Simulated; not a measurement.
# Charge state +1 of Ca_Ga in GaN (F-43m)

Aim: the structure, spin and electronic states of Ca_Ga in GaN (F-43m) with charge +1. The model is a cell of 54 host atoms with 1 Ga taken out and 1 Ca put in.

Main program and level: unnamed code; plane-wave PAW DFT, r2SCAN; relaxation and single points of a defect supercell at fixed charge in a uniform background.

**1. The structure**

The cell holds 54 atoms: 26 Ga, 27 N and 1 Ca. Its edges and angles: a = 9.542 Å, b = 9.542 Å, c = 9.542 Å, α = 60.0°, β = 60.0°, γ = 60.0°. It derives from GaN (space group F-43m). Nearest the centre at fractional (0.333, 0.667, 0.667): Ca35 at 0.00 Å, N30 at 1.95 Å, N18 at 1.95 Å, N34 at 1.95 Å, N36 at 1.95 Å, Ga33 at 3.18 Å, Ga17 at 3.18 Å, Ga29 at 3.18 Å. The cell carries charge +1.

Structure file:

```xyz
54
Lattice="0.0000 6.7473 6.7473 6.7473 0.0000 6.7473 6.7473 6.7473 0.0000" Properties=species:S:1:pos:R:3 pbc="T T T"
Ga    0.0000    0.0000    0.0000
N     1.1245    1.1245    1.1245
Ga    2.2491    2.2491    0.0000
N     3.3736    3.3736    1.1245
Ga    4.4982    4.4982    0.0000
N     5.6227    5.6227    1.1245
Ga    2.2491    0.0000    2.2491
N     3.3736    1.1245    3.3736
Ga    4.4982    2.2491    2.2491
N     5.6227    3.3736    3.3736
Ga    6.7473    4.4982    2.2491
N     7.8718    5.6227    3.3736
Ga    4.4982    0.0000    4.4982
N     5.6227    1.1245    5.6227
Ga    6.7473    2.2491    4.4982
N     7.8718    3.3736    5.6227
Ga    8.9964    4.4982    4.4982
N    10.1209    5.6227    5.6227
Ga    0.0000    2.2491    2.2491
N     1.1245    3.3736    3.3736
Ga    2.2491    4.4982    2.2491
N     3.3736    5.6227    3.3736
Ga    4.4982    6.7473    2.2491
N     5.6227    7.8718    3.3736
Ga    2.2491    2.2491    4.4982
N     3.3736    3.3736    5.6227
Ga    4.4982    4.4982    4.4982
N     5.6227    5.6227    5.6227
Ga    6.7473    6.7473    4.4982
N     7.8718    7.8718    5.6227
Ga    4.4982    2.2491    6.7473
N     5.6227    3.3736    7.8718
Ga    6.7473    4.4982    6.7473
N     7.8718    5.6227    7.8718
Ca    8.9964    6.7473    6.7473
N    10.1209    7.8718    7.8718
Ga    0.0000    4.4982    4.4982
N     1.1245    5.6227    5.6227
Ga    2.2491    6.7473    4.4982
N     3.3736    7.8718    5.6227
Ga    4.4982    8.9964    4.4982
N     5.6227   10.1209    5.6227
Ga    2.2491    4.4982    6.7473
N     3.3736    5.6227    7.8718
Ga    4.4982    6.7473    6.7473
N     5.6227    7.8718    7.8718
Ga    6.7473    8.9964    6.7473
N     7.8718   10.1209    7.8718
Ga    4.4982    4.4982    8.9964
N     5.6227    5.6227   10.1209
Ga    6.7473    6.7473    8.9964
N     7.8718    7.8718   10.1209
Ga    8.9964    8.9964    8.9964
N    10.1209   10.1209   10.1209
```

Screening for the image-charge correction: ε∞ = 6.00, ε0 = 10.56, computed on the host (DFPT, PBEsol, on the r2SCAN cell), and a cell off the functional's own equilibrium shifts the ionic part.

The cell's shortest repeat is 9.5 Å.

**2. Relaxing the atoms, r2SCAN**

Random displacements of about 0.05 Å break the site symmetry at the start, so that the relaxation can reach a distorted minimum if there is one. Forces are taken on a 2×2×2 shifted mesh. The cell holds 1 electron fewer than the neutral one, with a uniform background that keeps it neutral on the whole.

qp1.relax/input.yaml

```yaml
crystal:
  lattice:
    - [0.0, 6.74729083, 6.74729083]
    - [6.74729083, 0.0, 6.74729083]
    - [6.74729083, 6.74729083, 0.0]
  atoms:
    - { symbol: Ga, position: [0.0, 0.0, 0.0] }
    - { symbol: "N", position: [0.08333333, 0.08333333, 0.08333333] }
    - { symbol: Ga, position: [0.0, 0.0, 0.33333333] }
    - { symbol: "N", position: [0.08333333, 0.08333333, 0.41666667] }
    - { symbol: Ga, position: [0.0, 0.0, 0.66666667] }
    - { symbol: "N", position: [0.08333333, 0.08333333, 0.75] }
    - { symbol: Ga, position: [0.0, 0.33333333, 0.0] }
    - { symbol: "N", position: [0.08333333, 0.41666667, 0.08333333] }
    - { symbol: Ga, position: [0.0, 0.33333333, 0.33333333] }
    - { symbol: "N", position: [0.08333333, 0.41666667, 0.41666667] }
    - { symbol: Ga, position: [0.0, 0.33333333, 0.66666667] }
    - { symbol: "N", position: [0.08333333, 0.41666667, 0.75] }
    - { symbol: Ga, position: [0.0, 0.66666667, 0.0] }
    - { symbol: "N", position: [0.08333333, 0.75, 0.08333333] }
    - { symbol: Ga, position: [0.0, 0.66666667, 0.33333333] }
    - { symbol: "N", position: [0.08333333, 0.75, 0.41666667] }
    - { symbol: Ga, position: [0.0, 0.66666667, 0.66666667] }
    - { symbol: "N", position: [0.08333333, 0.75, 0.75] }
    - { symbol: Ga, position: [0.33333333, 0.0, 0.0] }
    - { symbol: "N", position: [0.41666667, 0.08333333, 0.08333333] }
    - { symbol: Ga, position: [0.33333333, 0.0, 0.33333333] }
    - { symbol: "N", position: [0.41666667, 0.08333333, 0.41666667] }
    - { symbol: Ga, position: [0.33333333, 0.0, 0.66666667] }
    - { symbol: "N", position: [0.41666667, 0.08333333, 0.75] }
    - { symbol: Ga, position: [0.33333333, 0.33333333, 0.0] }
    - { symbol: "N", position: [0.41666667, 0.41666667, 0.08333333] }
    - { symbol: Ga, position: [0.33333333, 0.33333333, 0.33333333] }
    - { symbol: "N", position: [0.41666667, 0.41666667, 0.41666667] }
    - { symbol: Ga, position: [0.33333333, 0.33333333, 0.66666667] }
    - { symbol: "N", position: [0.41666667, 0.41666667, 0.75] }
    - { symbol: Ga, position: [0.33333333, 0.66666667, 0.0] }
    - { symbol: "N", position: [0.41666667, 0.75, 0.08333333] }
    - { symbol: Ga, position: [0.33333333, 0.66666667, 0.33333333] }
    - { symbol: "N", position: [0.41666667, 0.75, 0.41666667] }
    - { symbol: Ca, position: [0.33333333, 0.66666667, 0.66666667] }
    - { symbol: "N", position: [0.41666667, 0.75, 0.75] }
    - { symbol: Ga, position: [0.66666667, 0.0, 0.0] }
    - { symbol: "N", position: [0.75, 0.08333333, 0.08333333] }
    - { symbol: Ga, position: [0.66666667, 0.0, 0.33333333] }
    - { symbol: "N", position: [0.75, 0.08333333, 0.41666667] }
    - { symbol: Ga, position: [0.66666667, 0.0, 0.66666667] }
    - { symbol: "N", position: [0.75, 0.08333333, 0.75] }
    - { symbol: Ga, position: [0.66666667, 0.33333333, 0.0] }
    - { symbol: "N", position: [0.75, 0.41666667, 0.08333333] }
    - { symbol: Ga, position: [0.66666667, 0.33333333, 0.33333333] }
    - { symbol: "N", position: [0.75, 0.41666667, 0.41666667] }
    - { symbol: Ga, position: [0.66666667, 0.33333333, 0.66666667] }
    - { symbol: "N", position: [0.75, 0.41666667, 0.75] }
    - { symbol: Ga, position: [0.66666667, 0.66666667, 0.0] }
    - { symbol: "N", position: [0.75, 0.75, 0.08333333] }
    - { symbol: Ga, position: [0.66666667, 0.66666667, 0.33333333] }
    - { symbol: "N", position: [0.75, 0.75, 0.41666667] }
    - { symbol: Ga, position: [0.66666667, 0.66666667, 0.66666667] }
    - { symbol: "N", position: [0.75, 0.75, 0.75] }
  host:
    repeats: [3, 3, 3]
    atoms:
      - { symbol: Ga, position: [0.0, 0.0, 0.0] }
      - { symbol: "N", position: [0.25, 0.25, 0.25] }
total_charge: 1
basis:
  ecutwfc: 500
  xc_grid: 2
hamiltonian:
  xc: r2scan
  pseudopotentials: { kind: paw, paw: { folder: soft_1 } }
kpoints:
  mp_grid: { grid: [2, 2, 2], shift: [0.5, 0.5, 0.5] }
scf:
  occupations: { method: fixed }
  max_iter: 80
output:
  forces: true
  charged_corrections:
    epsilon: 6.0
    static_epsilon: 10.56
    defect_position: [0.333333, 0.666667, 0.666667]
relax:
  f_tol: 0.02
  max_steps: 80
  random_displacement: { amplitude: 0.05, seed: 9548 }
checkpoint:
  write: "../qp1.relax.run"
  compress: false
  write_wavefunctions: true
  write_every: 100000
```

Command:

```sh
$ dft run input.yaml --threads 4 --pin off --max-ram 15073MiB --backend cpu --events-out ev --progress --plain --runs-dir out
```

Numbers of over 12 decimals in the logs are rounded to 6 here.

What it wrote:

```text
[... repeated set-up lines and file paths are left out, and long positions are rounded to six places ...]
Engine: dft, aarch64-unknown-linux-gnu
Pseudopotentials: kind: paw
Pseudopotential: Ga, paw, valence charge 13, recommended cutoff 500 eV (meta_gga), soft_1/Ga.paw
Pseudopotential: N, paw, valence charge 5, recommended cutoff 500 eV (meta_gga), soft_1/N.paw
Pseudopotential: Ca, paw, valence charge 10, recommended cutoff 500 eV (meta_gga), soft_1/Ca.paw
Functional definition: r2SCAN
  parameter k0 = 0.174
  parameter k1 = 0.065
  parameter a1 = 4.9479
  exchange = r2scan_x(k0 = k0, k1 = k1, a1 = a1)
  correlation = r2scan_c
Crystal: 54 atoms, lattice volume = 614.353 Å³
Basis set: ecut = 500 eV, 15593 PW (Γ), exchange–correlation on 144×144×144 points (8 copies of the dense FFT grid, shifted against one another)
Bands: 295, of which v1, the nominal top of the filled ones, is band 241 counted from 1 (240 counted from 0)
Symmetry: 1 space group operations
k-points: 4 of 8 (time reversal used)
Non-local potential: Ga, projectors of the file, l = 0: 2, l = 1: 2, l = 2: 3, l = 3: 1
Non-local potential: N, projectors of the file, l = 0: 2, l = 1: 2, l = 2: 1
Non-local potential: Ca, projectors of the file, l = 0: 3, l = 1: 2, l = 2: 2
PAW form: soft (Blöchl's): semilocal exchange-correlation on the pseudo side does not see the compensation charge
PAW frozen core: Ga, regenerated for the run's functional (the file was generated under x = pbe(κ = 0.804, μ = 0.219515), c = pbe(β = 0.066725))
PAW frozen core: N, regenerated for the run's functional (the file was generated under x = pbe(κ = 0.804, μ = 0.219515), c = pbe(β = 0.066725))
PAW frozen core: Ca, regenerated for the run's functional (the file was generated under x = pbe(κ = 0.804, μ = 0.219515), c = pbe(β = 0.066725))
PAW one-centre angular grid: Ga, 590 points (default); XC on 160 Gauss nodes
PAW one-centre angular grid: N, 302 points (default); XC on 160 Gauss nodes
PAW one-centre angular grid: Ca, 302 points (default); XC on 160 Gauss nodes
Initial density: superposition of atomic densities (chi_scale 0.1, normalization cell, long waves kept (reshape's long-wave potential 0.13 eV rms))
Initial wavefunctions: pseudopotential atomic-orbital guess
Functional: x = r2scan, c = r2scan; τ floored in thin density (d = 2e-4 eV/Å³)
SCF iter   1: F=—  HF=-110816.975278 eV  |F-HF|=—  |Δ(HF+E_count)|=         —  Δρ=1.22e-1  dr2=9.06e1  dr2_τ=7.86e0  ethr=3.10e-3  ⟨swp⟩=5.0  Hψ=3457  notcnv=0  defer=206
preconditioner: auto → Resta (q_TF=auto, 2.620 Å⁻¹)  ε∞=4.4  [insulator: Δε(μ)=0.047 eV  Ē_g=17.789 eV  n_scr=168 (ndim 8)  ℏωp=32.8 eV  f_vac=0.000  ε∞_Penn≈4.4]
SCF iter   2: F=—  HF=-110796.196481 eV  |F-HF|=—  |Δ(HF+E_count)|=    2.08e1  Δρ=5.45e-2  dr2=1.37e1  dr2_τ=1.08e0  ethr=3.10e-3  ⟨swp⟩=3.0  Hψ=2277  notcnv=0  defer=207
SCF iter   3: F=—  HF=-110796.465912 eV  |F-HF|=—  |Δ(HF+E_count)|=   2.69e-1  Δρ=2.77e-2  dr2=5.96e0  dr2_τ=3.35e-1  ethr=2.83e-3  ⟨swp⟩=2.8  Hψ=2044  notcnv=0  defer=205
SCF iter   4: F=—  HF=-110797.248360 eV  |F-HF|=—  |Δ(HF+E_count)|=   7.82e-1  Δρ=2.61e-2  dr2=6.24e0  dr2_τ=5.90e-1  ethr=1.24e-3  ⟨swp⟩=2.2  Hψ=2188  notcnv=0  defer=204
SCF iter   5: F=—  HF=-110796.531265 eV  |F-HF|=—  |Δ(HF+E_count)|=   7.17e-1  Δρ=1.53e-2  dr2=2.67e0  dr2_τ=3.73e-2  ethr=1.24e-3  ⟨swp⟩=2.0  Hψ=1704  notcnv=0  defer=208
SCF iter   6: F=—  HF=-110796.342798 eV  |F-HF|=—  |Δ(HF+E_count)|=   1.88e-1  Δρ=2.05e-2  dr2=4.13e0  dr2_τ=1.68e-1  ethr=5.53e-4  ⟨swp⟩=2.8  Hψ=1155  notcnv=0  defer=208
SCF iter   7: F=—  HF=-110796.152412 eV  |F-HF|=—  |Δ(HF+E_count)|=   1.90e-1  Δρ=6.68e-3  dr2=3.63e-1  dr2_τ=1.28e-2  ethr=5.53e-4  ⟨swp⟩=2.0  Hψ=1296  notcnv=0  defer=208
SCF iter   8: F=—  HF=-110796.200863 eV  |F-HF|=—  |Δ(HF+E_count)|=   4.85e-2  Δρ=1.57e-2  dr2=2.42e0  dr2_τ=1.10e-1  ethr=7.54e-5  ⟨swp⟩=3.0  Hψ=1957  notcnv=0  defer=208  recentre
SCF iter   9: F=—  HF=-110796.162521 eV  |F-HF|=—  |Δ(HF+E_count)|=   3.83e-2  Δρ=6.16e-3  dr2=4.56e-1  dr2_τ=1.57e-2  ethr=7.54e-5  ⟨swp⟩=2.8  Hψ=1837  notcnv=0  defer=208
SCF iter  10: F=—  HF=-110796.127631 eV  |F-HF|=—  |Δ(HF+E_count)|=   3.49e-2  Δρ=2.10e-3  dr2=3.60e-2  dr2_τ=1.18e-3  ethr=7.54e-5  ⟨swp⟩=2.0  Hψ=1008  notcnv=0  defer=208
SCF iter  11: F=—  HF=-110796.157281 eV  |F-HF|=—  |Δ(HF+E_count)|=   2.97e-2  Δρ=1.31e-2  dr2=1.74e0  dr2_τ=5.84e-2  ethr=7.47e-6  ⟨swp⟩=2.0  Hψ=1323  notcnv=0  defer=208
SCF iter  12: F=—  HF=-110796.131853 eV  |F-HF|=—  |Δ(HF+E_count)|=   2.54e-2  Δρ=4.02e-3  dr2=1.59e-1  dr2_τ=6.06e-3  ethr=7.47e-6  ⟨swp⟩=3.0  Hψ=1950  notcnv=0  defer=208
SCF iter  13: F=—  HF=-110796.125944 eV  |F-HF|=—  |Δ(HF+E_count)|=   5.91e-3  Δρ=1.60e-3  dr2=2.33e-2  dr2_τ=4.18e-4  ethr=7.47e-6  ⟨swp⟩=2.0  Hψ=992  notcnv=0  defer=208
SCF iter  14: F=—  HF=-110796.125378 eV  |F-HF|=—  |Δ(HF+E_count)|=   5.66e-4  Δρ=8.95e-4  dr2=7.53e-3  dr2_τ=1.76e-4  ethr=4.84e-6  ⟨swp⟩=1.0  Hψ=982  notcnv=0  defer=198
SCF iter  15: F=—  HF=-110796.126772 eV  |F-HF|=—  |Δ(HF+E_count)|=   1.39e-3  Δρ=2.73e-3  dr2=6.26e-2  dr2_τ=2.52e-3  ethr=1.56e-6  ⟨swp⟩=2.0  Hψ=1156  notcnv=0  defer=198  recentre
[...]
relax step   7: F+E_penalty+E_count = -110800.47949272 eV  Δ(F+E_penalty+E_count) = -6.083e-4 eV  max|allowed force component| = 1.224e-2 eV/Å  Δτ_max = 0.0056 Å  (57 SCF iters, accepted)
[...]
relax step   8: F+E_penalty+E_count = -110800.47956658 eV  Δ(F+E_penalty+E_count) = -7.386e-5 eV  max|allowed force component| = 3.917e-3 eV/Å  Δτ_max = 0.0038 Å  (27 SCF iters, accepted)
NSCF: frozen V_eff on 4 k-points
the band table was solved once a step of the walk had ended and its energy, with any forces and stress, was formed, with the checks that follow a solve (4547 applications of the Hamiltonian). They found nothing against the state; [...]
iter 1 solved again at ethr=5.58e-12 eV; its pass at ethr=3.10e-3 eV (dr2=2.69e-8 eV) is discarded
SCF iter   1: F=—  HF=-110800.479567 eV  |F-HF|=—  |Δ(HF+E_count)|=         —  Δρ=2.18e-6  dr2=2.07e-8  dr2_τ=6.17e-10  ethr=5.58e-12  ⟨swp⟩=1.0  Hψ=3284  notcnv=0
SCF iter   2: F=—  HF=-110800.479567 eV  |F-HF|=—  |Δ(HF+E_count)|=   1.11e-7  Δρ=7.97e-5  dr2=4.20e-5  dr2_τ=1.36e-6  ethr=4.29e-12  ⟨swp⟩=3.0  Hψ=2374  notcnv=0  recentre
SCF iter   3: F=—  HF=-110800.479567 eV  |F-HF|=—  |Δ(HF+E_count)|=   1.01e-7  Δρ=2.68e-5  dr2=4.94e-6  dr2_τ=1.62e-7  ethr=4.29e-12  ⟨swp⟩=2.0  Hψ=1838  notcnv=0
SCF iter   4: F=—  HF=-110800.479567 eV  |F-HF|=—  |Δ(HF+E_count)|=   1.72e-8  Δρ=3.74e-5  dr2=9.64e-6  dr2_τ=3.41e-7  ethr=4.29e-12  ⟨swp⟩=2.0  Hψ=1655  notcnv=0
SCF iter   5: F=—  HF=-110800.479567 eV  |F-HF|=—  |Δ(HF+E_count)|=   2.83e-8  Δρ=1.59e-5  dr2=1.82e-6  dr2_τ=1.32e-8  ethr=4.29e-12  ⟨swp⟩=2.0  Hψ=1938  notcnv=0
SCF iter   6: F=—  HF=-110800.479567 eV  |F-HF|=—  |Δ(HF+E_count)|=  2.47e-10  Δρ=4.23e-6  dr2=1.13e-7  dr2_τ=1.02e-9  ethr=4.29e-12  ⟨swp⟩=2.0  Hψ=1593  notcnv=0
SCF iter   7: F=-110800.479567 eV  HF=-110800.479567 eV  |F-HF|=1.45e-8  |Δ(HF+E_count)|=  3.93e-10  Δρ=1.73e-6  dr2=1.88e-8  dr2_τ=5.49e-10  ethr=4.29e-12  ⟨swp⟩=1.0  Hψ=2178  notcnv=0
SCF 9 converged in 7 iterations: F = -110800.479567 eV  dr2 = 1.88e-8
NSCF: frozen V_eff on 4 k-points
the band table was solved once a step of the walk had ended and its energy, with any forces and stress, was formed, with the checks that follow a solve (3535 applications of the Hamiltonian). They found nothing against the state; [...]
SCF converged after 7 iterations
Free energy (F): -110800.479567 eV
Harris-Foulkes:  -110800.479567 eV  (|F-HF|=1.45e-8)
Internal energy: -110800.479567 eV  (E = F + TS)
E sigma→0 (E₀):  -110800.479567 eV
Fermi energy:    9.451385 eV
--- Per-component energies (eV) ---
  E_band       = -464.834392
  E_kinetic    = 6635.198530
  E_local      = -37775.060039  (includes V_loc(G=0)·N_el)
  E_nonlocal   = -1252.920570
  E_hartree    = 23725.776474
  E_xc         = -3192.415135
  E_vxc        = -3895.973134  (∫ρ·V_xc dr)
  E_paw        = -56675.030038  (= ΣΔE_a)
  E_vpaw       = -11841.571429  (= ΣTr[D̂ρ^β])
  E_aug_tail   = 0.000455  (compensation charges beyond the density's cutoff)
  E_vtau       = 213.938807  (kinetic-family band-sum trace: ∫τ·v_τ [+ j·A + Jᵃ·Aᵃ] dr)
  E_ewald      = -42248.030630
  E_core_change = -17.998614  (= ΣΔE_core)
  E_smearing   = -0.000000  (= −TS)
  E_closure    = -0.000000  (closes the sum)
  E_deformation_potential = 18.301725  (in the stress; not in F)
  Σ components = -110800.479567   (vs F -110800.479567, Δ=0.00e0)
--- Forces (eV/Å), atoms counted from 1 ---
  atom   1  Ga     0.00100250     0.00089526    -0.00028757
  atom   2  N     -0.00056034    -0.00112461    -0.00007982
  [... 14 atoms left out ...]
  atom  17  Ga     0.00305375    -0.00112311    -0.00080598
  atom  18  N     -0.00140340    -0.00083784    -0.00131766
  [... 6 atoms left out ...]
  atom  25  Ga    -0.00027254     0.00242048    -0.00178183
  [... 3 atoms left out ...]
  atom  29  Ga     0.00076705     0.00317911    -0.00120621
  atom  30  N     -0.00039041    -0.00113525     0.00104275
  [... 2 atoms left out ...]
  atom  33  Ga     0.00070340     0.00008872    -0.00130083
  atom  34  N     -0.00092109    -0.00154282    -0.00096067
  atom  35  Ca     0.00169120    -0.00215272     0.00100276
  atom  36  N      0.00136160     0.00267254    -0.00024046
  [... 10 atoms left out ...]
  atom  47  Ga     0.00068363     0.00177550    -0.00117104
  [... 7 atoms left out ...]
  max |Σ_I F_I| component: 5.58e-3 eV/Å
--- Charged-cell corrections in eV (Makov–Payne, q = +1.000 e, ε = 10.560) ---
  F (periodic)     = -110800.479567  (uncorrected; the corrections below are reported, never added to it)
  E_corr1          = +0.231646  (monopole, q²α_M/2εL)
  F Makov-Payne    = -110800.247921  (F + E_corr1; no measured alignment; for a localised charge, not one spread in a band: unchecked)
  no potential alignment in this run, which stands beside a crystal: run the host's input off dft write-host-input, and read the two finished runs by dft place-levels (neither reads a slab, a wire or a sheet, whose cell leaves a vacuum)
--- Band table (eV) ---
  k-point 0: bands = ["-29.9339", "-10.4762", "-10.4680", "-10.4048", [... 287 left out ...] "18.6676", "18.8435", "18.8481", "18.8900"]
  k-point 1: bands = ["-29.9339", "-10.4764", "-10.4685", "-10.4048", [... 287 left out ...] "18.5701", "18.5931", "18.6168", "18.6939"]
  [... further k-points left out ...]
--- Relaxed structure (8 steps of the walk, 8 accepted, 0 SCFs on fresh bases) ---
  F+E_penalty+E_count = -110800.47956658 eV   max|allowed force component| = 3.917e-3 eV/Å
  atoms:
    - { symbol: Ga, position: [0.000361, 0.000718, 4.894716873805275e-5] }
    - { symbol: N, position: [0.083686, 0.084135, 0.083469] }
    [... 14 atoms left out ...]
    - { symbol: Ga, position: [-0.005920, 0.667913, 0.667730] }
    - { symbol: N, position: [0.045453, 0.763733, 0.763706] }
    [... 6 atoms left out ...]
    - { symbol: Ga, position: [0.333595, 0.330840, 0.004692] }
    [... 3 atoms left out ...]
    - { symbol: Ga, position: [0.333901, 0.327890, 0.666867] }
    - { symbol: N, position: [0.430096, 0.378256, 0.763077] }
    [... 2 atoms left out ...]
    - { symbol: Ga, position: [0.334665, 0.667869, 0.327186] }
    - { symbol: N, position: [0.430568, 0.763594, 0.378704] }
    - { symbol: Ca, position: [0.328941, 0.661751, 0.662178] }
    - { symbol: N, position: [0.422557, 0.757669, 0.755748] }
    [... 10 atoms left out ...]
    - { symbol: Ga, position: [0.671690, 0.330703, 0.666680] }
    [... 7 atoms left out ...]
```

It took 23 min on 4 threads of Arm Neoverse V1, shared host; peak memory 5.3 GiB.

Relaxation path:

```
step  energy less that of the first step (eV)  largest force component (eV/Å)
   1                                   0.0000                          5.3495
   2                                  -3.5203                          2.0624
   3                                  -4.3388                          0.1648
   4                                  -4.3490                          0.1316
   5                                  -4.3532                          0.0527
   6                                  -4.3538                          0.0446
   7                                  -4.3544                          0.0122
   8                                  -4.3545                          0.0039
```

The atoms that moved most (Å, from the sites as typed, ahead of the random displacement, the mean shift of all atoms taken out):

```
atom      dx      dy      dz  length
 N30  -0.173   0.180  -0.172   0.303
 N18   0.183  -0.162  -0.166   0.296
 N34  -0.166  -0.161   0.182   0.295
 N36   0.089   0.080   0.088   0.148
Ca35  -0.065  -0.059  -0.066   0.110
Ga29  -0.037   0.006  -0.036   0.052
Ga17   0.014  -0.032  -0.035   0.049
Ga33  -0.035  -0.031   0.014   0.049
```

The largest force component ends at 0.0039 eV/Å, within the tolerance of 0.02 eV/Å. The energy fell by 4.35 eV, counted from the randomly displaced start.

Neighbours of Ca35 at the end:

```
atom  distance (Å)
 N36         2.206
 N30         2.211
 N34         2.212
 N18         2.212
Ga29         3.140
Ga17         3.140
Ga33         3.141
Ga25         3.215
Ga47         3.217
Ga13         3.221
Ga51         3.221
 Ga5         3.224
Ga21         3.224
Ga31         3.267
Ga53         3.268
Ga23         3.273
```

(Continued in part 2 of 2.)

[Logs are printed without paths, hosts, clocks, repeated set-up lines and the standing remarks that a program may print on its own settings, such as how far it seeks lower states.]

[Hosts, paths, dates, database ids (printed as entryN), source tags and the programs' standing remarks are cut or masked in the printed files.]

[A defect's name tells the site on which it was built; relaxed atoms can leave that site.]

[For some hosts the program warned that the k-mesh of the response run may be too coarse for force constants and the static dielectric constant; such warnings are not shown here.]
